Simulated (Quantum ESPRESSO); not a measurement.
# Monolayer MgWBr4O: surface electronic structure, part 6 of 7

How far below the vacuum do the levels of monolayer MgWBr4O lie, and where along the normal do they sit?

Quantum ESPRESSO 7.5; DFT, PBE, plane waves, ultrasoft GBRV pseudopotentials, scalar-relativistic.

So far, work function, upper face (eV): step 5 (planar potential and vacuum level) 4.59.

**7. Bands by layer**

The bands are solved at chosen points on the fixed potential, and their plane-wave coefficients give each state's share by layer.

bands.in reads:

```
&control
  calculation = 'bands'
  prefix = 'pes'
  outdir = './tmp'
  pseudo_dir = './pp'
  verbosity = 'high'
  tefield = .true.
  dipfield = .true.
/
&system
  ibrav = 0
  nat = 7
  ntyp = 4
  ecutwfc = 40.0
  ecutrho = 200.0
  occupations = 'smearing'
  nbnd = 41
  smearing = 'fd'
  degauss = 0.00147
  edir = 3
  emaxpos = 0.98
  eopreg = 0.04
  eamp = 0.0
/
&electrons
  conv_thr = 4.2e-08
  mixing_beta = 0.3
  electron_maxstep = 120
  mixing_mode = 'local-TF'
  diago_full_acc = .true.
/
ATOMIC_SPECIES
Br 79.9040 br_pbe_v1.4.uspp.F.UPF
Mg 24.3050 mg_pbe_v1.4.uspp.F.UPF
O 15.9990 o_pbe_v1.2.uspp.F.UPF
W 183.8400 w_pbe_v1.2.uspp.F.UPF
CELL_PARAMETERS angstrom
 7.148866610 0.044389130 0.000000000
 6.100717600 3.726863130 0.000000000
 0.000000000 0.000000000 19.473059080
ATOMIC_POSITIONS crystal
Br 0.583651630 0.583651630 0.614261100
Br 0.323176120 0.323176130 0.572484670
Mg 0.147477020 0.147477020 0.529345460
O 0.987269430 0.987269420 0.506017780
W 0.474503050 0.474503040 0.497228970
Br 0.646248700 0.646248690 0.434055900
Br 0.387043100 0.387043100 0.389457260
K_POINTS crystal
48
 0.50000000 0.00000000 0.00000000 1
 0.46428571 0.00000000 0.00000000 1
 0.42857143 0.00000000 0.00000000 1
 0.39285714 0.00000000 0.00000000 1
 0.35714286 0.00000000 0.00000000 1
 0.32142857 0.00000000 0.00000000 1
 ! [... 40 more points ...]
 0.03846154 -0.03846154 0.00000000 1
 0.01923077 -0.01923077 0.00000000 1
```

Command:

```bash
> OMP_NUM_THREADS=1 mpirun -n 4 pw.x -nk 4 -in bands.in > bands.out
```

Output:

```text
[banner, memory and clock lines left out]
Program PWSCF v.7.5 starts

          URL

     Presently no symmetry can be used with electric field

     Atomic positions and unit cell read from directory:
     ./tmp/pes.save/

     G-vector sticks info

     bravais-lattice index     =            0
     lattice parameter (alat)  =      13.5097  a.u.
     unit-cell volume          =    3465.5689 (a.u.)^3
     number of atoms/cell      =            7
     number of atomic types    =            4
     number of electrons       =        58.00
     number of Kohn-Sham states=           41
     kinetic-energy cutoff     =      40.0000  Ry
     charge density cutoff     =     200.0000  Ry
     Exchange-correlation= SLA  PW   PBE  PBE
                           (   1   4   3   4   0   0   0)

     celldm(1)=  13.509660  celldm(2)=   0.000000  celldm(3)=   0.000000
     celldm(4)=   0.000000  celldm(5)=   0.000000  celldm(6)=   0.000000

     crystal axes: (cart. coord. in units of alat)
               a(1) = (   0.999981   0.006209   0.000000 )
               a(2) = (   0.853366   0.521312   0.000000 )
               a(3) = (   0.000000   0.000000   2.723884 )

     reciprocal axes: (cart. coord. in units 2 pi/alat)
               b(1) = (  1.010288 -1.653799  0.000000 )
               b(2) = ( -0.012033  1.937934  0.000000 )
               b(3) = (  0.000000  0.000000  0.367123 )

     PseudoPot. # 1 for Br read from file:
     ./pp/br_pbe_v1.4.uspp.F.UPF
     Pseudo is Ultrasoft + core correction, Zval =  7.0
     Generated by new atomic code, or converted to UPF format
     Using radial grid of  879 points,  6 beta functions with:
                l(1) =   0
                l(2) =   0
                l(3) =   1
                l(4) =   1
                l(5) =   2
                l(6) =   2
     Q(r) pseudized with  8 coefficients,  rinner =    1.100   1.100   1.100
                                                       1.100   1.100

     PseudoPot. # 2 for Mg read from file:
     ./pp/mg_pbe_v1.4.uspp.F.UPF
     Pseudo is Ultrasoft, Zval = 10.0
     Generated by new atomic code, or converted to UPF format
     Using radial grid of  821 points,  7 beta functions with:
                l(1) =   0
                l(2) =   0
                l(3) =   0
                l(4) =   1
                l(5) =   1
                l(6) =   2
                l(7) =   2
     Q(r) pseudized with  8 coefficients,  rinner =    1.200   1.200   1.200
                                                       1.200   1.200

     PseudoPot. # 3 for O  read from file:
     ./pp/o_pbe_v1.2.uspp.F.UPF
     Pseudo is Ultrasoft + core correction, Zval =  6.0
     Generated by new atomic code, or converted to UPF format
     Using radial grid of  737 points,  5 beta functions with:
                l(1) =   0
                l(2) =   0
                l(3) =   1
                l(4) =   1
                l(5) =   2
     Q(r) pseudized with  8 coefficients,  rinner =    0.900   0.900   0.900
                                                       0.900   0.900

     PseudoPot. # 4 for W  read from file:
     ./pp/w_pbe_v1.2.uspp.F.UPF
     Pseudo is Ultrasoft + core correction, Zval = 14.0
     Generated by new atomic code, or converted to UPF format
     Using radial grid of  923 points,  8 beta functions with:
                l(1) =   0
                l(2) =   0
                l(3) =   0
                l(4) =   1
                l(5) =   1
                l(6) =   2
                l(7) =   2
                l(8) =   3
     Q(r) pseudized with  6 coefficients,  rinner =    1.350   1.350   1.350
                                                       1.350   1.350   1.350
                                                       1.350

     atomic species   valence    mass     pseudopotential
     Br                7.00    79.90400     Br( 1.00)
     Mg               10.00    24.30500     Mg( 1.00)
     O                 6.00    15.99900     O ( 1.00)
     W                14.00   183.84000     W ( 1.00)

     No symmetry found

                                    s                        frac. trans.

      isym =  1     identity

 cryst.   s( 1) = (     1          0          0      )
                  (     0          1          0      )
                  (     0          0          1      )

 cart.    s( 1) = (  1.0000000 -0.0000000  0.0000000 )
                  ( -0.0000000  1.0000000  0.0000000 )
                  (  0.0000000  0.0000000  1.0000000 )

   Cartesian axes

     site n.     atom                  positions (alat units)
         1        Br     tau(   1) = (   1.0817089   0.3078887   1.6731760  )
         2        Br     tau(   2) = (   0.5989574   0.1704823   1.5593819  )
         3        Mg     tau(   3) = (   0.2733261   0.0777973   1.4418757  )
         4        O      tau(   4) = (   1.8297526   0.5208057   1.3783338  )
         5        W      tau(   5) = (   0.8794187   0.2503105   1.3543941  )
         6        Br     tau(   6) = (   1.1977229   0.3409100   1.1823179  )
         7        Br     tau(   7) = (   0.7173251   0.2041735   1.0608364  )

   Crystallographic axes

     site n.     atom                  positions (cryst. coord.)
         1        Br     tau(   1) = (  0.5836516  0.5836516  0.6142611  )
         2        Br     tau(   2) = (  0.3231761  0.3231761  0.5724847  )
         3        Mg     tau(   3) = (  0.1474770  0.1474770  0.5293455  )
         4        O      tau(   4) = (  0.9872694  0.9872694  0.5060178  )
         5        W      tau(   5) = (  0.4745030  0.4745030  0.4972290  )
         6        Br     tau(   6) = (  0.6462487  0.6462487  0.4340559  )
         7        Br     tau(   7) = (  0.3870431  0.3870431  0.3894573  )

     number of k points=    48  Fermi-Dirac smearing, width (Ry)=  0.0015
                       cart. coord. in units 2pi/alat
        k(    1) = (   0.5051441  -0.8268995   0.0000000), wk =   0.0416667
        k(    2) = (   0.4690623  -0.7678353   0.0000000), wk =   0.0416667
        k(    3) = (   0.4329806  -0.7087710   0.0000000), wk =   0.0416667
        k(    4) = (   0.3968989  -0.6497068   0.0000000), wk =   0.0416667
        k(    5) = (   0.3608172  -0.5906425   0.0000000), wk =   0.0416667
        k(    6) = (   0.3247355  -0.5315783   0.0000000), wk =   0.0416667
        k(    7) = (   0.2886538  -0.4725140   0.0000000), wk =   0.0416667
        k(    8) = (   0.2525720  -0.4134498   0.0000000), wk =   0.0416667
        k(    9) = (   0.2164903  -0.3543855   0.0000000), wk =   0.0416667
        k(   10) = (   0.1804086  -0.2953213   0.0000000), wk =   0.0416667
        k(   11) = (   0.1443269  -0.2362570   0.0000000), wk =   0.0416667
[...]
k(   41) = (   0.1538461  -0.1538462   0.0000000), wk =   0.0416667
        k(   42) = (   0.1346154  -0.1346154   0.0000000), wk =   0.0416667
        k(   43) = (   0.1153846  -0.1153846   0.0000000), wk =   0.0416667
        k(   44) = (   0.0961539  -0.0961539   0.0000000), wk =   0.0416667
        k(   45) = (   0.0769231  -0.0769231   0.0000000), wk =   0.0416667
        k(   46) = (   0.0576923  -0.0576923   0.0000000), wk =   0.0416667
        k(   47) = (   0.0384615  -0.0384615   0.0000000), wk =   0.0416667
        k(   48) = (   0.0192308  -0.0192308   0.0000000), wk =   0.0416667

     Dense  grid:   165627 G-vectors     FFT dimensions: (  64,  64, 180)

     Smooth grid:   118523 G-vectors     FFT dimensions: (  60,  60, 150)

     Dynamical RAM for                 wfc:       9.26 MB

     Dynamical RAM for     wfc (w. buffer):       9.26 MB

     Dynamical RAM for           str. fact:      10.11 MB

     Dynamical RAM for           local pot:       0.00 MB

     Dynamical RAM for          nlocal pot:      29.37 MB

     Dynamical RAM for                qrad:      10.91 MB

     Dynamical RAM for          rho,v,vnew:      24.46 MB

     Dynamical RAM for           G-vectors:      10.38 MB

     Dynamical RAM for          h,s,v(r/c):       0.31 MB

     Dynamical RAM for          <psi|beta>:       0.08 MB

     Dynamical RAM for                 psi:      18.52 MB

     Dynamical RAM for                hpsi:      18.52 MB

     Dynamical RAM for                spsi:      18.52 MB

     Dynamical RAM for      wfcinit/wfcrot:      18.56 MB

     Dynamical RAM for           addusdens:     243.25 MB

     The potential is recalculated from file :
     ./tmp/pes.save/charge-density

     negative rho (up, down):  6.711E-02 0.000E+00

     Adding external electric field

     Computed dipole along edir(3) :
        Elec. dipole          0.0481 Ry au,          0.1223 Debye
        Ion. dipole           0.0484 Ry au,          0.1230 Debye
        Dipole                0.0734 Ry au,          0.1866 Debye
        Dipole field          0.0003 Ry au,

        Potential amp.       -0.0188 Ry
        Total length         35.3268 bohr

     Starting wfcs are   38 randomized atomic wfcs +    3 random wfcs

     Band Structure Calculation
     Davidson diagonalization with overlap

     Computing kpt #:     1  of    12 on this pool

     Computing kpt #:     2  of    12 on this pool

     Computing kpt #:     3  of    12 on this pool

     Computing kpt #:     4  of    12 on this pool

     Computing kpt #:     5  of    12 on this pool

     Computing kpt #:     6  of    12 on this pool

     Computing kpt #:     7  of    12 on this pool

     Computing kpt #:     8  of    12 on this pool

     Computing kpt #:     9  of    12 on this pool

     Computing kpt #:    10  of    12 on this pool

     Computing kpt #:    11  of    12 on this pool

     Computing kpt #:    12  of    12 on this pool

     ethr =  7.24E-11,  avg # of iterations = 51.0

     End of band structure calculation

          k = 0.5051-0.8269 0.0000 ( 14824 PWs)   bands (ev):

   -77.9824 -76.4868 -44.7574 -44.7549 -44.7380 -41.1788 -40.6537 -40.4073
   -20.5776 -17.1398 -16.8672 -16.5614 -16.2913 -10.2014  -8.3139  -7.7775
    -6.8654  -6.3943  -6.0691  -5.9752  -5.7387  -5.1914  -5.0691  -4.7159
    -4.4562  -4.3931  -4.2168  -3.6722  -1.0745   0.4860   0.9059   1.1254
     2.0688   2.4850   3.7341   4.0166   4.7278   5.0238   5.1699   5.5379
     5.6391

          k = 0.4691-0.7678 0.0000 ( 14803 PWs)   bands (ev):

   -77.9824 -76.4868 -44.7574 -44.7549 -44.7380 -41.1778 -40.6536 -40.4073
   -20.5965 -17.1428 -16.8697 -16.5624 -16.2932 -10.1675  -8.2973  -7.7622
    -6.8680  -6.3963  -6.0585  -5.9753  -5.7280  -5.1901  -5.0674  -4.7108
    -4.4501  -4.3891  -4.2088  -3.6736  -1.0773   0.4527   0.8719   1.1301
     2.0744   2.4933   3.7385   4.0278   4.7273   4.9629   5.1254   5.4879
     5.6428

          k = 0.4330-0.7088 0.0000 ( 14798 PWs)   bands (ev):

   -77.9824 -76.4868 -44.7573 -44.7550 -44.7380 -41.1747 -40.6538 -40.4075
   -20.6515 -17.1517 -16.8770 -16.5656 -16.2990 -10.0679  -8.2483  -7.7168
    -6.8750  -6.4049  -6.0241  -5.9758  -5.6966  -5.1852  -5.0636  -4.6930
    -4.4404  -4.3704  -4.1851  -3.6778  -1.0855   0.3567   0.7753   1.1395
     2.0880   2.5201   3.7418   4.0648   4.6912   4.8510   5.0014   5.4194
     5.5375

          k = 0.3969-0.6497 0.0000 ( 14798 PWs)   bands (ev):

   -77.9824 -76.4868 -44.7572 -44.7550 -44.7380 -41.1698 -40.6540 -40.4078
[...]
5.4349

          k = 0.3608-0.5906 0.0000 ( 14810 PWs)   bands (ev):

[...]
5.3820

          k = 0.3247-0.5316 0.0000 ( 14803 PWs)   bands (ev):

[...]
5.3297

          k = 0.2887-0.4725 0.0000 ( 14795 PWs)   bands (ev):

[...]
5.2859

          k = 0.2526-0.4134 0.0000 ( 14807 PWs)   bands (ev):

[...]
5.2722

          k = 0.2165-0.3544 0.0000 ( 14811 PWs)   bands (ev):

[...]
5.2567

          k = 0.1804-0.2953 0.0000 ( 14818 PWs)   bands (ev):

[...]
5.2029

          k = 0.1443-0.2363 0.0000 ( 14821 PWs)   bands (ev):

[...]
5.1200

          k = 0.1082-0.1772 0.0000 ( 14837 PWs)   bands (ev):

[...]
4.9836

          k = 0.0722-0.1181 0.0000 ( 14842 PWs)   bands (ev):

[...]
4.8599

          k = 0.0361-0.0591 0.0000 ( 14800 PWs)   bands (ev):

[...]
4.7806

          k = 0.0000 0.0000 0.0000 ( 14815 PWs)   bands (ev):

[...]
4.7537

          k = 0.0624 0.0178 0.0000 ( 14819 PWs)   bands (ev):

[...]
k = 0.1248 0.0355 0.0000 ( 14828 PWs)   bands (ev):

[...]
k = 0.1872 0.0533 0.0000 ( 14838 PWs)   bands (ev):

[...]
k = 0.2496 0.0710 0.0000 ( 14830 PWs)   bands (ev):

[...]
k = 0.3120 0.0888 0.0000 ( 14810 PWs)   bands (ev):

[...]
k = 0.3743 0.1066 0.0000 ( 14782 PWs)   bands (ev):

[...]
k = 0.4367 0.1243 0.0000 ( 14780 PWs)   bands (ev):

[...]
k = 0.4991 0.1421 0.0000 ( 14766 PWs)   bands (ev):

[...]
k = 0.4915-1.7268 0.0000 ( 14788 PWs)   bands (ev):

[...]
k = 0.4718-1.6577 0.0000 ( 14784 PWs)   bands (ev):

[...]
k = 0.1573-0.5526 0.0000 ( 14841 PWs)   bands (ev):

[...]
5.2652

          k = 0.1376-0.4835 0.0000 ( 14829 PWs)   bands (ev):

[...]
5.2832

          k = 0.1180-0.4144 0.0000 ( 14791 PWs)   bands (ev):

[...]
5.3055

          k = 0.0983-0.3454 0.0000 ( 14827 PWs)   bands (ev):

[...]
5.2633

          k = 0.0786-0.2763 0.0000 ( 14795 PWs)   bands (ev):

[...]
5.1562

          k = 0.0590-0.2072 0.0000 ( 14817 PWs)   bands (ev):

[...]
5.0047

          k = 0.0393-0.1381 0.0000 ( 14849 PWs)   bands (ev):

[...]
-6.6227  -6.2329  -5.8258  -5.3751  -4.8579  -4.6950  -4.5323  -4.3739
    -4.1108  -3.7988  -3.7706  -3.6289  -1.3303  -1.2169  -0.7937   1.1028
     1.5545   2.0537   2.9940   3.2180   3.7877   4.0029   4.2516   4.5124
     4.8688

          k = 0.0197-0.0691 0.0000 ( 14799 PWs)   bands (ev):

   -77.9824 -76.4869 -44.7553 -44.7552 -44.7381 -41.0968 -40.6578 -40.4116
   -21.8220 -17.3760 -17.0541 -16.6587 -16.4387  -7.7332  -7.1689  -7.0153
    -6.6220  -6.2674  -5.8237  -5.2810  -4.8157  -4.6709  -4.5124  -4.3717
    -4.1092  -3.7690  -3.7415  -3.6049  -1.3578  -1.2576  -0.7431   1.0744
     1.5053   1.9334   2.9164   3.1718   3.6910   3.9219   4.1625   4.4764
     4.7827

     XML data file, pseudopotentials, collected wavefunctions

                                        0.00s GPU  (     684 calls)
```

The job ended after 5.4 min (4 MPI ranks of Intel Xeon Platinum 8375C at 2.90GHz (Ice Lake), shared host).

A(k,E), total over k along the path and E. Zero: Fermi level.

Ten even steps from '_' (0.1 eV⁻¹) to '@' (6.0 eV⁻¹), each cell a mean:
```
::::==++::==####++++**####%%%%@@@@@@##----==----==--==**##++
--::::--++==----++++++++%%%%##****--::::::::::::--++==----++
______..::..--==++++==----::::..::::::..__________....--==++
::----....::::________..::::::..__....::--::::--::....::____
::....::::::::==----==--::::::::::______..::::..::::::::==--
--::::::::::::--====--::..______......::::------::::::::----
----::__________________..........____::----==--..__________
__..::==..__________________________::--..____..--::________
______..--==::::::::::::::::::::==++..____________::==::::::
::..::::::--++==++============++--::::::::::..::::::::++==++
____________________________________________________________
____________________________________________________________
____________________________________________________________
::::::--++++**##%%####********####**==::::::::::==++++**##%%
####%%%%%%##**##%%####********++====++####**##**##%%######%%
****++++++******++++**##******##%%%%****++++++++++++++****++
========++==----::::..::::--==--==--++**##**++++++++++------
##**++==--============++========++++++++++++++++--::--======
----======----::==++++**####**++==--::----==========----::==
____::----======----::........::----::::______..::--====++==
::----::::__::::..............::::..::::--::::----::..::::..
::..______::______________________::______::::______::______
```
Columns: k along the path (Å⁻¹) from 0 to 2.95 (not evenly spaced); rows upwards: E (eV) from -7.7 to 5.58.

A(k,E), top over k along the path and E. Zero: Fermi level.

Ten even steps from '0' (0.01 eV⁻¹) to '9' (2.62 eV⁻¹), each cell a mean:
```
123212544344433445532333212444
222332133333555564211111343123
000010233333333111110000010233
111001100000111000111111101100
110111121121111110000111111121
000011112211000000001001001112
000000000000000000000000000000
000000000000000000000000000000
000000000000000000000000000000
000000000000000000000000000000
000000000000000000000000000000
000000000000000000000000000000
000000000000000000000000000000
111122233333333333211111222233
656666689987666433455565566789
544445543334433677554444444543
333332111111122222455444443111
433211111111111123333332111111
222221100012222221112223321000
000111222210000011000000012222
000000000000000000000000000000
000000000000000000000000000000
```
Columns: k along the path (Å⁻¹) from 0 to 2.95 (not evenly spaced); rows upwards: E (eV) from -7.7 to 5.58.

A(k,E), middle over k along the path and E. Zero: Fermi level.

Values in eV⁻¹, 12 rows by 16 columns, each cell a mean:
```
0.62 0.55 0.35 0.65 0.78 0.74 0.68 0.66 0.69 0.61 0.58 0.69 0.53 0.35 0.53 0.78
0.39 0.41 0.46 0.25 0.15 0.17 0.33 0.43 0.38 0.45 0.42 0.42 0.40 0.40 0.35 0.14
0.50 0.49 0.52 0.66 0.78 0.77 0.62 0.51 0.48 0.38 0.40 0.47 0.55 0.55 0.56 0.79
1.69 1.29 0.42 0.35 0.47 0.47 0.46 0.46 0.43 0.54 1.35 1.83 1.64 0.54 0.37 0.43
0.20 0.67 1.38 0.81 0.55 0.54 0.63 0.68 0.98 1.35 0.66 0.21 0.33 1.25 0.98 0.58
0.32 0.42 0.49 0.97 1.07 1.01 0.86 0.80 0.78 0.51 0.33 0.32 0.40 0.48 0.80 1.05
0.02 0.02 0.03 0.04 0.04 0.04 0.04 0.04 0.03 0.03 0.02 0.02 0.02 0.03 0.03 0.04
0.36 0.42 0.59 0.66 0.74 0.65 0.60 0.66 0.62 0.47 0.40 0.38 0.42 0.55 0.64 0.74
0.80 0.73 0.78 0.86 1.02 1.03 1.03 0.94 0.79 0.82 0.83 0.73 0.68 0.73 0.82 0.99
0.93 0.89 0.85 0.91 0.90 0.80 0.80 0.88 1.14 0.83 0.80 0.95 0.89 0.78 0.93 0.92
0.47 0.86 1.14 1.22 1.47 1.64 1.71 1.79 1.25 1.13 0.85 0.46 0.72 0.98 1.27 1.39
1.01 0.72 0.58 0.66 0.28 0.21 0.20 0.21 0.71 0.66 0.67 1.06 0.83 0.67 0.81 0.38
```
Columns: k along the path (Å⁻¹) from 0 to 2.95 (not evenly spaced); rows upwards: E (eV) from -7.7 to 5.58.

A(k,E), bottom over k along the path and E. Zero: Fermi level.

Values in eV⁻¹, 12 rows by 16 columns, each cell a mean:
```
0.31 0.60 0.62 0.60 0.68 0.73 1.18 1.44 1.33 1.04 0.43 0.39 0.39 0.63 0.55 0.67
0.18 0.18 0.22 0.45 0.49 0.41 0.33 0.25 0.19 0.18 0.18 0.19 0.18 0.17 0.45 0.48
0.15 0.17 0.23 0.30 0.32 0.34 0.24 0.16 0.15 0.13 0.13 0.15 0.19 0.23 0.26 0.33
0.17 0.15 0.10 0.09 0.12 0.12 0.12 0.13 0.12 0.14 0.17 0.20 0.17 0.09 0.09 0.11
0.06 0.08 0.14 0.18 0.18 0.18 0.21 0.22 0.24 0.16 0.09 0.06 0.05 0.12 0.16 0.19
0.10 0.14 0.15 0.19 0.21 0.19 0.15 0.14 0.13 0.13 0.10 0.10 0.14 0.16 0.18 0.20
0.03 0.03 0.03 0.03 0.04 0.04 0.04 0.04 0.03 0.03 0.03 0.03 0.03 0.03 0.03 0.04
0.78 1.02 1.17 1.16 1.29 1.18 1.04 1.14 1.15 1.10 1.02 0.87 0.97 1.19 1.14 1.28
1.22 0.92 0.87 0.74 0.72 0.76 0.85 0.83 0.86 1.00 1.11 1.12 0.94 0.84 0.76 0.71
0.78 0.74 0.71 0.61 0.62 0.54 0.56 0.62 0.73 0.64 0.65 0.74 0.74 0.68 0.69 0.63
0.18 0.21 0.22 0.25 0.22 0.21 0.18 0.20 0.17 0.20 0.24 0.19 0.24 0.23 0.26 0.22
0.08 0.05 0.03 0.04 0.05 0.04 0.04 0.04 0.05 0.03 0.05 0.08 0.06 0.05 0.03 0.06
```
Columns: k along the path (Å⁻¹) from 0 to 2.95 (not evenly spaced); rows upwards: E (eV) from -7.7 to 5.58.

(Continued in part 7 of 7.)

[Logs are printed without paths, hosts, clocks, repeated set-up lines and the standing remarks that a program may print on its own settings, such as how far it seeks lower states.]

[Hosts, paths, dates, database ids (printed as entryN), source tags and the programs' standing remarks are cut or masked in the printed files.]

[Maps of the electrostatic potential energy from the unnamed code leave out the sawtooth potential of an applied field or a dipole correction, so their vacuum need not be flat; work functions include it.]
